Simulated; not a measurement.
# Second-order optical response of KS3Br (model structure)

Aim: the second-order susceptibility of KS3Br (model structure), which has no centre of inversion. The cell was made here by substitution or stacking, whether or not such a phase is known. It was built so: All I replaced by Br and O replaced by S in the R3m structure of KIO3.

Method: DFT, PBE, plane-wave PAW, default files, scalar-relativistic, independent-particle optical response without local fields.

## (1) The structure

Symmetry: R3m, No. 160, trigonal system. The conventional cell has a = 7.375 Å, b = 7.375 Å, c = 9.218 Å, α = 90.00°, β = 90.00°, γ = 120.00°. Br has 3 S at 2.08 Å nearest. Nearest to K lie 12 S at 3.51 to 4.04 Å. Nearest to S lie 1 Br at 2.08 Å and 4 K at 3.51 to 4.04 Å. All I replaced by Br and O replaced by S in the R3m structure of KIO3. Farther neighbours and most contacts between anions are not listed.

## (2) Relaxation

The structure was built or cut out here, so it is relaxed before any spectrum is computed.

This step: DFT, PBE, plane-wave PAW, default files, scalar-relativistic, relaxation.

Contents of input.yaml:

```yaml
crystal:
  lattice:
    - [3.687534, 2.12899875, 3.07282867]
    - [-3.687534, 2.12899875, 3.07282867]
    - [0.0, -4.2579975, 3.07282867]
  atoms:
    - { symbol: Br, position: [0.5, 0.5, 0.5] }
    - { symbol: K, position: [0.0093, 0.0093, 0.0093] }
    - { symbol: S, position: [0.1072, 0.5442, 0.5442] }
    - { symbol: S, position: [0.5442, 0.5442, 0.1072] }
    - { symbol: S, position: [0.5442, 0.1072, 0.5442] }
kpoints:
  mp_grid: { grid: [4, 4, 4] }
scf:
  occupations: { method: fermi_dirac, width: 0.05 }
hamiltonian:
  xc: pbe
  pseudopotentials: { kind: paw }
output:
  forces: true
  stress: true
relax:
  f_tol: 0.02
  max_steps: 50
  cell: {}
```

Run with:

```
$ dft run input.yaml --threads 2 --pin off --max-ram 5120MiB --backend cpu --events-out ev --progress --plain --runs-dir out
```

Numbers of over 12 decimals in the logs are rounded to 6 here.

The log of the run:

```text
Engine: dft, aarch64-unknown-linux-gnu
Pseudopotentials: kind: paw
Pseudopotential: Br, paw, valence charge 7, recommended cutoff 420 eV (normal), Br.paw
Pseudopotential: K, paw, valence charge 9, recommended cutoff 420 eV (normal), K.paw
Pseudopotential: S, paw, valence charge 6, recommended cutoff 420 eV (normal), S.paw
Functional definition: PBE
  parameter kappa = 0.804
[...]
cell:  # Å, volume = 168.0555 Å³
    - [3.787263, 2.186577, 3.382293]
    - [-3.787263, 2.186577, 3.382293]
    - [1.026627467056626e-17, -4.373155, 3.382293]
  atoms:
    - { symbol: Br, position: [0.370016, 0.370016, 0.370016] }
    - { symbol: K, position: [0.058406, 0.058406, 0.058406] }
    - { symbol: S, position: [-0.053927, 0.665203, 0.665203] }
    - { symbol: S, position: [0.665203, 0.665203, -0.053927] }
    - { symbol: S, position: [0.665203, -0.053927, 0.665203] }
[key lines of the parts left out:]
SCF converged after 6 iterations
Free energy (F): -7028.595540 eV
Fermi energy:    2.539822 eV
P = ⅓ Tr σ = 0.0217 GPa (0.217 kbar)
```

Wall time 43 s (2 threads of Arm Neoverse V1, shared host); peak memory 0.31 GiB.

Relaxation path:

| step | energy less that of the first step (eV) | largest force component (eV/Å) | pressure (GPa) | volume (Å³) |
| --- | --- | --- | --- | --- |
| 1 | 0.0000 | 2.2024 | 5.22 | 144.74 |
| 2 | -0.5957 | 0.4650 | 0.45 | 149.82 |
| 3 | -0.7224 | 0.1301 | -0.17 | 148.77 |
| 4 | -0.8613 | 0.1367 | 0.20 | 142.77 |
| 5 | -0.9414 | 0.2862 | 0.97 | 140.21 |
| 6 | -1.0005 | 0.3506 | 1.05 | 142.68 |
| 7 | -1.1216 | 0.9614 | 1.40 | 145.67 |
| 8 | -1.7686 | 1.9261 | 4.23 | 143.57 |
| 9 | -2.0776 | 1.4171 | 8.14 | 147.09 |
| 10 | -2.7744 | 0.7852 | 1.10 | 165.41 |
| 11 | -3.0448 | 0.8357 | 1.23 | 179.11 |
| 12 | -3.1660 | 0.4451 | 0.69 | 177.75 |
| 13 | -3.2777 | 0.2288 | -0.10 | 177.68 |
| 14 | -3.3652 | 0.2199 | -0.36 | 177.55 |
| 15 | -3.4698 | 0.2570 | -0.40 | 173.85 |
| 16 | -3.5128 | 0.2322 | 0.19 | 169.16 |
| 17 | -3.4948 | 0.1149 | 0.70 | 158.36 |
| 18 | -3.5269 | 0.0718 | -0.05 | 169.02 |
| 19 | -3.5320 | 0.0781 | -0.01 | 169.75 |
| 20 | -3.5330 | 0.0657 | -0.09 | 168.12 |
| 21 | -3.5332 | 0.0012 | 0.00 | 168.06 |
| 22* | -3.5351 | 0.0005 | 0.02 | 168.06 |

Relaxation steps marked * repeat the geometry before them on a plane-wave basis chosen anew for their cell, so energy and pressure can jump there. Relaxation step 17 was tried and not accepted.

Forces are held to the 6 operations that the run works with; a distortion that breaks them can't arise in this run.

| conventional cell, symmetrised | before | after | change |
| --- | --- | --- | --- |
| a (Å) | 7.375 | 7.575 | +2.7 % |
| b (Å) | 7.375 | 7.575 | +2.7 % |
| c (Å) | 9.218 | 10.147 | +10.1 % |
| volume (Å³/atom) | 28.95 | 33.61 | +16.1 % |

The atoms that moved most (Å, as changes of fractional coordinates times the final cell):

| atom | dx | dy | dz | length |
| --- | --- | --- | --- | --- |
| Br1 | 0.000 | 0.000 | -1.319 | 1.319 |
| S3 | -1.068 | -0.617 | 0.274 | 1.264 |
| S5 | 1.068 | -0.617 | 0.274 | 1.264 |
| S4 | 0.000 | 1.234 | 0.274 | 1.264 |
| K2 | 0.000 | 0.000 | 0.498 | 0.498 |

The relaxation ends with a largest force component of 5.1e-4 eV/Å and a pressure of 0.02 GPa.

## (3) Ground state and bands

The self-consistent density comes first; it also tells whether there is a gap, which decides the occupations and the need for a Drude term.

This step: DFT, PBE, plane-wave PAW, default files, scalar-relativistic, ground state.

Contents of input.yaml:

```yaml
crystal:
  lattice:
    - [3.7872630962, 2.1865773681, 3.3822926211]
    - [-3.7872630962, 2.1865773681, 3.3822926211]
    - [0.0, -4.3731547362, 3.3822926211]
  atoms:
    - { symbol: Br, position: [0.3700163366, 0.3700163366, 0.3700163366] }
    - { symbol: K, position: [0.0584057016, 0.0584057016, 0.0584057016] }
    - { symbol: S, position: [-0.0539270518, 0.6652025068, 0.6652025068] }
    - { symbol: S, position: [0.6652025068, 0.6652025068, -0.0539270518] }
    - { symbol: S, position: [0.6652025068, -0.0539270518, 0.6652025068] }
kpoints:
  mp_grid: { grid: [4, 4, 4] }
  band_path:
    path:
      - [[0.0, 0.0, 0.0], [0.5, 0.0, 0.0], [0.5, 0.4452891, -0.4452891]]
      - [[0.5547109, 0.5, 0.4452891], [0.5, 0.5, 0.5], [0.0, 0.0, 0.0], [0.47264455, 0.0, -0.47264455]]
      - [[0.52735545, 0.47264455, 0.0], [0.5, 0.5, 0.0], [0.52735545, 0.52735545, 0.4452891], [0.5, 0.5, 0.5]]
      - [[0.5, 0.0, 0.0], [0.5547109, 0.47264455, 0.47264455]]
    npoints: 7
scf:
  occupations: { method: fermi_dirac, width: 0.05 }
  n_extra_bands: 9
hamiltonian:
  xc: pbe
  pseudopotentials: { kind: paw }
output:
  forces: true
  stress: true
  populations: true
  write_bands: true
```

The log of the run:

```text
[...]
Crystal: 5 atoms, lattice volume = 168.056 Å³
Basis set: ecut = 420 eV, 3299 PW (Γ), exchange–correlation on 80×80×80 points (8 copies of the dense FFT grid, shifted against one another)
Bands: 26, of which v1, the nominal top of the filled ones, is band 17 counted from 1 (16 counted from 0)
[...]
k-points: 13 of 64 (time reversal used)
[...]
SCF 1 converged in 6 iterations: F = -7028.595540 eV  dr2 = 5.68e-8
[...]
SCF converged after 6 iterations
Free energy (F): -7028.595540 eV
[...]
Fermi energy:    2.539827 eV
[...]
```

Elapsed: 9.7 s, on 2 threads; peak memory 0.42 GiB.

This step gave:

- free energy: -7028.5955 eV
- Fermi energy: 2.540 eV
- gap by band count: 1.520 eV
- electrons: 34
- symmetry operations: 6
- pressure: 0.02160 GPa
- volume: 168.1 Å³
- gap on the path: 1.520 eV
- least direct gap on the path: 1.670 eV

There is a gap, 1.52 eV on the path. The cell is left with a pressure of 0.0 GPa after its relaxation.

## (4) Spectrum

The spectrum is a sum over vertical transitions between filled and empty bands at the fixed density, so many empty bands are needed.

This step: DFT, PBE, plane-wave PAW, default files, scalar-relativistic, independent-particle optical response without local fields.

input.yaml, the sections that differ from step 3:

```yaml
kpoints:
  mp_grid: { grid: [4, 4, 4] }
scf:
  occupations: { method: fixed }
output:
  optics:
    e_range: [0, 30]
    de: 0.05
    sigma: 0.15
    nscf_kmesh: { grid: [6, 6, 6] }
    bands: auto
# crystal, hamiltonian: as in step 3
```

The log of the run:

```text
[...]
Crystal: 5 atoms, lattice volume = 168.056 Å³
Basis set: ecut = 420 eV, 3299 PW (Γ)
Bands: 22, of which v1, the nominal top of the filled ones, is band 17 counted from 1 (16 counted from 0)
Symmetry: 6 space group operations
[...]
k-points: 13 of 64 (time reversal used)
[...]
SCF iter   1: F=—  HF=-7028.607757 eV  |F-HF|=—  |Δ(HF+E_count)|=         —  Δρ=4.52e-3  dr2=3.93e-2  ethr=1.77e-3  ⟨swp⟩=5.0  Hψ=1281  notcnv=0  defer=32
[...]
SCF iter  10: F=-7028.595770 eV  HF=-7028.595770 eV  |F-HF|=1.82e-12  |Δ(HF+E_count)|=  1.00e-11  Δρ=1.68e-8  dr2=7.82e-13  ethr=1.00e-12  ⟨swp⟩=11.2  Hψ=1360  notcnv=0
SCF 1 converged in 10 iterations: F = -7028.595770 eV  dr2 = 7.82e-13
[...]
NSCF: frozen V_eff on 32 k-points
[...]
output.optics: what the bands over the 89 summed would add to eps1, eps2 and the energy-loss function is held between a lower and an upper bound (8 Lanczos steps). eps1, eps2 and their loss function (loss_summed_bands) are given on every row as the summed bands alone make them. Along an axis, on a row where the two bounds hold the loss function to about 1 % of the greater of itself and 0.5 % of |1/eps|, its cell (loss_completed) is given, with the completed eps1 and eps2 that it is formed of (a cell that is left empty reads nan in the table and null in the record). The two bounds hold it so along every axis on 520 of the 562 rows up to 28.050 eV; [rest of the remark cut]
SCF converged after 10 iterations
Free energy (F): -7028.595770 eV
[...]
Internal energy: -7028.595770 eV  (E = F + TS)
E sigma→0 (E₀):  -7028.595770 eV
Fermi energy:    1.794546 eV
[...]
--- Band table (eV; the first three rows and the last of 13) ---
  k-point 0: bands = [... 13 lower, 0.8529, 0.9195, 1.2201, 1.2201, 3.3215, 4.7457, 4.7457, 5.8993, ... 1 higher]
  k-point 1: bands = [... 13 lower, 0.8217, 0.9330, 1.2559, 1.4388, 3.3257, 4.3576, 4.7808, 6.5571, ... 1 higher]
  k-point 2: bands = [... 13 lower, 0.7723, 0.9948, 1.2509, 1.6444, 3.3143, 4.1388, 4.8495, 7.0272, ... 1 higher]
  k-point 12: bands = [... 13 lower, 0.8576, 0.8576, 1.7945, 1.7945, 3.6271, 4.3450, 4.3450, 7.0650, ... 1 higher]
```

Elapsed: 96 s, on 2 threads; peak memory 1.2 GiB; 3.2 min of CPU time.

This step gave:

- electronic dielectric constant ε∞, mean over x, y and z (by symmetry where fewer were run): 4.739
- absorption onset, first axis (α over 10⁴ cm⁻¹, or the direct gap if that lies higher): 1.709 eV
- main peak of Im epsilon, first axis: 5.620 eV
- centre of weight of the strongest loss peak in the window: 22.23 eV
- photocurrent from vertical transitions in a film 500 nm thick on a perfect mirror (two passes), AM1.5G, no front reflection, all carriers collected: 21.92 mA/cm²
- least direct gap on the mesh: 1.670 eV
- bands summed: 89
- spectra valid up to: 28.10 eV
- program's estimate of the k-sum error in Im epsilon: 0.06 %
- electrons in the f-sum: 28.32

The Im ε has structure finer than the step of the table below, so its rows give means over 1 eV, whole bins alone (the curve runs from 0 to 25.9 eV). Peaks (eV: height): E ∥ x or y 3.5: 10.3, 5.6: 11.6, 6.7: 6.01, 7.8: 7.92, 9.3: 3.15; E ∥ z 3.5: 1.00, 7.2: 5.81, 9.2: 3.25, 10.7: 3.79, 21.3: 1.16.

Table of Im ε by photon energy; means over each step:

| photon energy (eV) | E ∥ x or y | E ∥ z |
| --- | --- | --- |
| 1 | 5.0e-4 | 2.5e-4 |
| 2 | 1.02 | 0.107 |
| 3 | 5.70 | 0.571 |
| 4 | 5.21 | 0.577 |
| 5 | 1.15 | 0.112 |
| 6 | 4.78 | 1.15 |
| 7 | 4.66 | 3.84 |
| 8 | 5.09 | 3.23 |
| 9 | 2.40 | 2.62 |
| 10 | 1.99 | 2.33 |
| 11 | 1.72 | 3.13 |
| 12 | 1.11 | 2.24 |
| 13 | 1.22 | 1.87 |
| 14 | 0.778 | 1.75 |
| 15 | 0.537 | 1.21 |
| 16 | 0.463 | 0.598 |
| 17 | 0.352 | 0.454 |
| 18 | 0.374 | 0.420 |
| 19 | 0.478 | 0.496 |
| 20 | 0.884 | 0.710 |
| 21 | 0.848 | 0.917 |
| 22 | 0.444 | 0.589 |
| 23 | 0.296 | 0.436 |
| 24 | 0.264 | 0.265 |
| 25 | 0.192 | 0.158 |

## (5) Second-order susceptibility

The static χ(2) follows from first-order wave functions by the 2n+1 theorem, local fields included.

This step: DFT, PBE, plane-wave PAW, default files, scalar-relativistic, static second-order response by perturbation theory.

Changes to input.yaml since step 4:

```diff
@@ -18,8 +18,3 @@
   pseudopotentials: { kind: paw }
-output:
-  optics:
-    e_range: [0, 30]
-    de: 0.05
-    sigma: 0.15
-    nscf_kmesh: { grid: [6, 6, 6] }
-    bands: auto
+dielectric:
+  raman: true
```

The log of the run:

```text
[...]
Crystal: 5 atoms, lattice volume = 168.056 Å³
Basis set: ecut = 420 eV, 3299 PW (Γ), exchange–correlation on 80×80×80 points (8 copies of the dense FFT grid, shifted against one another)
Bands: 22, of which v1, the nominal top of the filled ones, is band 17 counted from 1 (16 counted from 0)
[...]
k-points: 24 of 64 (irreducible under 2 space group operations, time reversal used)
[...]
SCF 1 converged in 9 iterations: F = -7028.595540 eV  dr2 = 7.78e-12
[...]
DFPT response loops at Γ: preconditioner auto → Resta (q_TF=auto, 2.090 Å⁻¹)  ε∞=6.3 (no band partly filled); β = 1.00, the filter's whole step (`scf.mixing.beta` (0.50) is not read by the response loops at its default; to damp them type it under 1.00, their step now; it binds the ground state too); Broyden in place of MSR1
[...]
Bands: 18, of which v1, the nominal top of the filled ones, is band 17 counted from 1 (16 counted from 0)
k-points: 28 of 216 (time reversal used)
[...]
SCF 1 converged in 5 iterations: F = -7028.590383 eV  dr2 = 1.94e-11
[...]
SCF converged after 9 iterations
Free energy (F): -7028.595540 eV
[...]
Fermi energy:    1.794535 eV
[...]
ε∞ (high-frequency dielectric tensor):
[...]
solved inside a basis spanned on kpoints, on 6×6×6 k-points: ε∞ is read to err by 1.2e-2, Z* by 1.1e-2 e (field_mesh: kpoints solves on kpoints); Z* is corrected for what the basis lacks
[...]
```

Wall time 4.4 min (2 threads); peak memory 1.1 GiB; 8.7 min of CPU time.

Numbers from this step:

| Quantity | Value |
| --- | --- |
| largest chi(2) component at low energy | 150.7 pm/V |

Static second-order susceptibility; symmetry ties some of these components together. Chi2, by row:

| component | χ(2) (pm/V) | d (pm/V) |
| --- | --- | --- |
| xxy | 150.7 | 75.37 |
| xxz | -27.78 | -13.89 |
| yyy | -150.7 | -75.37 |
| yyz | -27.78 | -13.89 |
| zzz | 4.42 | 2.21 |

## (6) What came out

```
gap on the path                                                                                                                                     : 1.52 eV
least direct gap on the path                                                                                                                        : 1.67 eV
electronic dielectric constant ε∞, mean over x, y and z (by symmetry where fewer were run) (independent particles)                                  : 4.74
absorption onset, first axis (α over 10⁴ cm⁻¹, or the direct gap if that lies higher)                                                               : 1.71 eV
main peak of Im epsilon, first axis                                                                                                                 : 5.62 eV
centre of weight of the strongest loss peak in the window, first axis                                                                               : 22.2 eV
photocurrent from vertical transitions in a film 500 nm thick on a perfect mirror (two passes), AM1.5G, no front reflection, all carriers collected : 21.9 mA/cm²
largest chi(2) component at low energy (second-order susceptibility)                                                                                : 151 pm/V
```

The largest component at low energy is 151 pm/V. In the base spectrum excitons and phonon-assisted transitions are missing, and so are local fields; PBE gaps are as a rule too small, which pulls the onset down and ε∞ up. In the base run ε includes the program's bounded estimate of what the bands above those summed add. The cell grew by 16 % in the relaxation, which can come from the guessed start or, where layers or molecules are weakly bound, from the missing dispersion term; a larger cell lowers ε.

[Logs are printed without paths, hosts, clocks, repeated set-up lines and the standing remarks that a program may print on its own settings, such as how far it seeks lower states.]

[Hosts, paths, dates, database ids (printed as entryN), source tags and the programs' standing remarks are cut or masked in the printed files.]
